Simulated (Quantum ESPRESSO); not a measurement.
# CsBr (Pm-3m): phonons by level of theory, part 4 of 4

Wanted: the same phonon run on CsBr (Pm-3m) at several levels.

Quantum ESPRESSO 7.5; DFT LDA, scalar-relativistic, plane waves, PseudoDojo norm-conserving pseudopotentials.

So far. Step 11 (Modes with the sum rule, PBE, PseudoDojo NC): With PBE and PseudoDojo NC the highest optical mode lies at 55 cm⁻¹, -32.5 % from the first level, in a cell 19.2 % larger. Step 13 (The LO-TO splitting (0 0 1)): The field moves one mode, from 55 to 100 cm⁻¹; the others stay.

The database entry behind the starting cell differs from later determinations by our own check (0.1 to 0.3 % short, probably kX units), so it need not match the best structure at ambient conditions.

## 16. Zone-centre response, PBEsol, PseudoDojo NC

Level of this step: DFT PBEsol, scalar-relativistic, plane waves, PseudoDojo norm-conserving pseudopotentials (Quantum ESPRESSO).

It starts from a fresh copy of the ground state of step 15.

ph.in reads:

```
phonons
&inputph
   prefix = 'x'
   outdir = './tmp'
   fildyn = 'g.dyn'
   tr2_ph = 1.0d-18
   epsil = .true.
/
0.000000000000 0.000000000000 0.000000000000
```

Launch:

```console
OMP_NUM_THREADS=1 mpirun -n 4 ph.x -nk 4 -in ph.in > ph.out
```

What it wrote:

```text
[banners, grids, parts of the stress and lines that vanish by symmetry left out]
[banner, memory and clock lines left out]
Program PHONON v.7.5

[...]
Exchange-correlation= PBESOL
                           (   1   4  10   8   0   0   0)
[...]
kinetic-energy cut-off    =      50.0000  Ry
     charge density cut-off    =     200.0000  Ry
     convergence threshold     =      1.0E-18
[...]
Exchange-correlation= PBESOL
                           (   1   4  10   8   0   0   0)
[...]
q = (   0.0000000   0.0000000   0.0000000 )
     49 Sym.Ops. (with q -> -q+G )
     G cutoff =  325.1837  (  24573 G-vectors)     FFT grid: ( 40, 40, 40)
     number of k points=    20
[...]
Mode symmetry, O_h (m-3m)  point group:
[...]
Dielectric constant
[...]
End of electric fields calculation
          Dielectric constant in cartesian axis
          (       3.200603795       0.000000000       0.000000000 )
[...]
Ey  (        0.00000        1.32750        0.00000 )
      Ez  (        0.00000        0.00000        1.32750 )
           atom    2  Br    Mean Z*:       -1.33139
      Ex  (       -1.33139        0.00000        0.00000 )
      Ey  (        0.00000       -1.33139        0.00000 )
      Ez  (        0.00000        0.00000       -1.33139 )
          Effective charges Sum: Mean:       -0.00390
[...]
Effective charges (d Force / dE) in cartesian axis with asr applied:
           atom    1  Cs    Mean Z*:        1.32945
[...]
atom    2  Br    Mean Z*:       -1.32945
[...]
q = (    0.000000000   0.000000000   0.000000000 )
[...]
freq (    1) =      -0.136003 [THz] =      -4.536568 [cm-1]
     freq (    2) =      -0.136003 [THz] =      -4.536568 [cm-1]
     freq (    3) =      -0.136003 [THz] =      -4.536568 [cm-1]
     freq (    4) =       2.064485 [THz] =      68.863822 [cm-1]
     freq (    5) =       2.064485 [THz] =      68.863822 [cm-1]
     freq (    6) =       2.064485 [THz] =      68.863822 [cm-1]
[...]
Mode symmetry, O_h (m-3m)  point group:
     freq (   1-   3) =         -4.5  [cm-1]   --> T_1u G_15  G_4- I
     freq (   4-   6) =         68.9  [cm-1]   --> T_1u G_15  G_4- I
```

Run time: 94 s. Hardware: 4 MPI ranks of Intel Xeon at 2.70GHz, shared host; 6.2 min of CPU time.

Read from the output:

| Item | Value |
| --- | --- |
| miss of the charge sum rule | 0.003890 e |
| largest acoustic frequency at the zone centre before the sum rule | -4.54 cm⁻¹ |
| highest optical zone-centre mode (no LO-TO term) | 68.86 cm⁻¹ |
| lowest optical zone-centre mode | 68.86 cm⁻¹ |
| mean high-frequency dielectric constant | 3.201 |
| largest Born charge in size (third of the trace) | 1.331 e |

Born charge (rows field, columns displacement), before the sum rule (e), principal values of the symmetric part by kind of site:

```tsv
atom	atoms with these values	low	middle	high	mean
Cs1	1	1.33	1.33	1.33	1.33
Br2	1	-1.33	-1.33	-1.33	-1.33
```

In full for Cs1:

```
1.33 0.00 0.00
0.00 1.33 0.00
0.00 0.00 1.33
```

The acoustic modes at Γ come out as far as 4.5 cm⁻¹ from zero, where they should vanish, a small numerical error; the Born charges miss their sum rule by 0.0039 e, which is good.

## 17. Zone-centre analysis, PBEsol, PseudoDojo NC

dynmat.in reads:

```
&input
   fildyn = 'g.dyn'
   asr = 'simple'
   fileig = 'dynmat.eig'
   lperm = .true.
/
```

Launch:

```console
dynmat.x -in dynmat.in > dynmat.out
```

What it wrote:

```text
[banners, grids, parts of the stress and lines that vanish by symmetry left out]
[banner, memory and clock lines left out]
Program DYNMAT v.7.5

     Reading Dynamical Matrix from file g.dyn
     ...Force constants read
     ...epsilon and Z* read
     A direction for q was not specified:TO-LO splitting will be absent

     Polarizability (A^3 units)
     multiply by 0.576856 for Clausius-Mossotti correction
        13.345140    0.000000    0.000000
         0.000000   13.345140    0.000000
[...]
IR activities are in (D/A)^2/amu units

# mode   [cm-1]    [THz]      IR
    1     -0.00   -0.0000    0.0000
    2     -0.00   -0.0000    0.0000
    3      0.00    0.0000    0.0000
    4     69.07    2.0708    0.8171
    5     69.07    2.0708    0.8171
    6     69.07    2.0708    0.8171

Electronic dielectric permittivity tensor (relative, adimensional)
[...]
... with zone-center polar mode contributions
[...]
-0.000000    7.993856    0.000000
         0.000000    0.000000    7.993856
```

The job ended after 0.75 s (1 thread).

This step gave:

* highest optical zone-centre mode (no LO-TO term): 69.07 cm⁻¹
* lowest optical zone-centre mode: 69.07 cm⁻¹
* mean static dielectric constant: 7.994

Unit eigenvectors of the mass-weighted matrix after the sum rule; no LO-TO term. The modes at Γ (shares of kinetic energy by element, %):

```tsv
mode	frequency (cm⁻¹)	symmetry	Cs %	Br %
1	0.0	acoustic	62	38
2	0.0	acoustic	62	38
3	0.0	acoustic	62	38
4	69.1	T1u	38	62
5	69.1	T1u	38	62
6	69.1	T1u	38	62
```

With PBEsol and PseudoDojo NC the highest optical mode lies at 69 cm⁻¹, -15.5 % from the first level, in a cell 7.6 % larger.

## 18. A frozen mode, PBEsol, PseudoDojo NC

The atoms are moved along one mode, by 0.015 Å at most in any Cartesian component, and the restoring forces give its frequency without the response code: a check of the response kernel of this functional.

frozen.in reads:

```
&control
   calculation = 'scf'
   prefix = 'x'
   outdir = './tmp'
   pseudo_dir = './pseudo'
   tprnfor = .true.
/
&system
   ibrav = 1
   celldm(1) = 8.01178434
   nat = 2
   ntyp = 2
   ecutwfc = 50.0
   occupations = 'fixed'
   nbnd = 10
/
&electrons
   conv_thr = 1.0d-11
   mixing_beta = 0.7
   electron_maxstep = 100
/
ATOMIC_SPECIES
 Cs    132.9055  Cs.upf
 Br     79.9040  Br.upf
ATOMIC_POSITIONS crystal
 Cs     0.000000000   0.000000000  -0.002127161
 Br     0.500000000   0.500000000   0.503538025
K_POINTS automatic
 6 6 6 0 0 0
```

Launch:

```console
OMP_NUM_THREADS=1 mpirun -n 4 pw.x -nk 4 -in frozen.in > frozen.out
```

What it wrote:

```text
[banners, grids, parts of the stress and lines that vanish by symmetry left out]
[banner, memory and clock lines left out]
Program PWSCF v.7.5

[...]
kinetic-energy cutoff     =      50.0000  Ry
     charge density cutoff     =     200.0000  Ry
     scf convergence threshold =      1.0E-11
[...]
Exchange-correlation= PBESOL
                           (   1   4  10   8   0   0   0)
[...]
8 Sym. Ops. (no inversion) found
[...]
number of k points=    40
[...]
c_bands:  1 eigenvalues not converged
[...]
End of self-consistent calculation
[...]
highest occupied, lowest unoccupied level (ev):     3.2995    7.7527
!    total energy              =     -78.43574324 Ry
[...]
convergence has been achieved in   9 iterations
[...]
atom    1 type  1   force =     0.00000000    0.00000000    0.00081773
     atom    2 type  2   force =     0.00000000    0.00000000   -0.00081773
     Total force =     0.001156     Total SCF correction =     0.000000

     XML data file, charge density, pseudopotentials, collected wavefunctions
```

It took 13 s on 4 MPI ranks.

This step gave:

```
frequency from the forces      : 69.1 cm⁻¹
frequency from linear response : 69.1 cm⁻¹
```

The forces give 69.1 cm⁻¹ against 69.1 cm⁻¹ from linear response after the sum rule.

## 19. The LO-TO splitting (0 0 1)

dynmat.in reads:

```
&input
   fildyn = 'g.dyn'
   asr = 'simple'
   fileig = 'dynmat.eig'
   q(1) = 0.0
   q(2) = 0.0
   q(3) = 1.0
/
```

Launch:

```console
dynmat.x -in dynmat.in > dynmat.out
```

What it wrote:

```text
[banner, memory and clock lines left out]
Program DYNMAT v.7.5

     Reading Dynamical Matrix from file g.dyn
     ...Force constants read
     ...epsilon and Z* read

     Polarizability (A^3 units)
     multiply by 0.576856 for Clausius-Mossotti correction
        13.345140    0.000000    0.000000
         0.000000   13.345140    0.000000
         0.000000    0.000000   13.345140

     IR activities are in (D/A)^2/amu units

# mode   [cm-1]    [THz]      IR
    1     -0.00   -0.0000    0.0000
    2      0.00    0.0000    0.0000
    3      0.00    0.0000    0.0000
    4     69.07    2.0708    0.8171
    5     69.07    2.0708    0.8171
    6    109.16    3.2726    0.8171
```

Run time: 0.73 s. Hardware: 1 thread.

Numbers from this step:

| Property | Result |
| --- | --- |
| highest mode moved by the LO-TO term | 109.2 cm⁻¹ |

Zone-centre frequencies as printed; negative means imaginary. Modes:

```tsv
mode	frequency (cm⁻¹)
1	0
2	0
3	0
4	69.07
5	69.07
6	109.2
```

The field moves one mode, from 69 to 109 cm⁻¹; the others stay.

## 20. All levels side by side

Simple sum rule. Levels:

```tsv
functional	potentials	ecutwfc (Ry)	k mesh	volume (Å³/atom)	pressure (GPa)	gap (eV)	optical mode 1 (cm⁻¹)	optical mode 2 (cm⁻¹)	optical mode 3 (cm⁻¹)	mean ε∞	CPU time (s)
LDA	PseudoDojo norm-conserving	48	6x6x6	35.42	-0.01	4.531	81.71	81.71	81.71	3.392	316.1
PBE	PseudoDojo norm-conserving	50	6x6x6	42.22	0	4.259	55.14	55.14	55.14	2.94	422.3
PBEsol	PseudoDojo norm-conserving	50	6x6x6	38.1	0	4.453	69.07	69.07	69.07	3.201	404.4
```

## 21. What came out

| Property | Result |
| --- | --- |
| space group after relaxation | Pm-3m |
| volume per atom | 35.4 Å³ |
| gap on the k-mesh | 4.53 eV |
| highest optical zone-centre mode (no LO-TO term) | 81.7 cm⁻¹ |
| highest mode moved by the LO-TO term | 118.2 cm⁻¹ |
| mean high-frequency dielectric constant | 3.39 |
| largest Born charge in size (third of the trace) | 1.33 e |
| mean static dielectric constant | 7.09 |
| imaginary optical modes at the zone centre, first level (no q mesh in this session) | none |
| highest listed optical mode, LDA with PseudoDojo NC | 81.71 cm⁻¹ |
| highest listed optical mode, PBE with PseudoDojo NC | 55.14 cm⁻¹ |
| highest listed optical mode, PBEsol with PseudoDojo NC | 69.07 cm⁻¹ |

Counted from their means, the levels span 17.6 % in volume and 38.7 % in the highest listed mode. Levels with a larger cell give a softer mode. ε∞ runs from 2.94 to 3.392 over the levels. At the LDA level the optical modes of CsBr (Pm-3m) at the zone centre (no LO-TO term) lie at 82 cm⁻¹. Along the directions run, the highest mode that the macroscopic field moves lies at 118 cm⁻¹. Lattice motion raises the mean dielectric constant from 3.392 to 7.094. The Born charge of Br is -1.335 e against a formal charge of -1, somewhat above it. The Lyddane-Sachs-Teller relation holds: (ωLO/ωTO)² is 2.09 and ε₀/ε∞ is 2.09. These are harmonic frequencies at zero temperature: anharmonic shifts and linewidths and thermal expansion are left out. Spin-orbit coupling is left out, which can matter for the heavy elements here.

[Host names and launcher messages were left out of these logs when they were recorded.]

[Logs are printed without paths, hosts, clocks, repeated set-up lines and the standing remarks that a program may print on its own settings, such as how far it seeks lower states.]

[Hosts, paths, dates, database ids (printed as entryN), source tags and the programs' standing remarks are cut or masked in the printed files.]
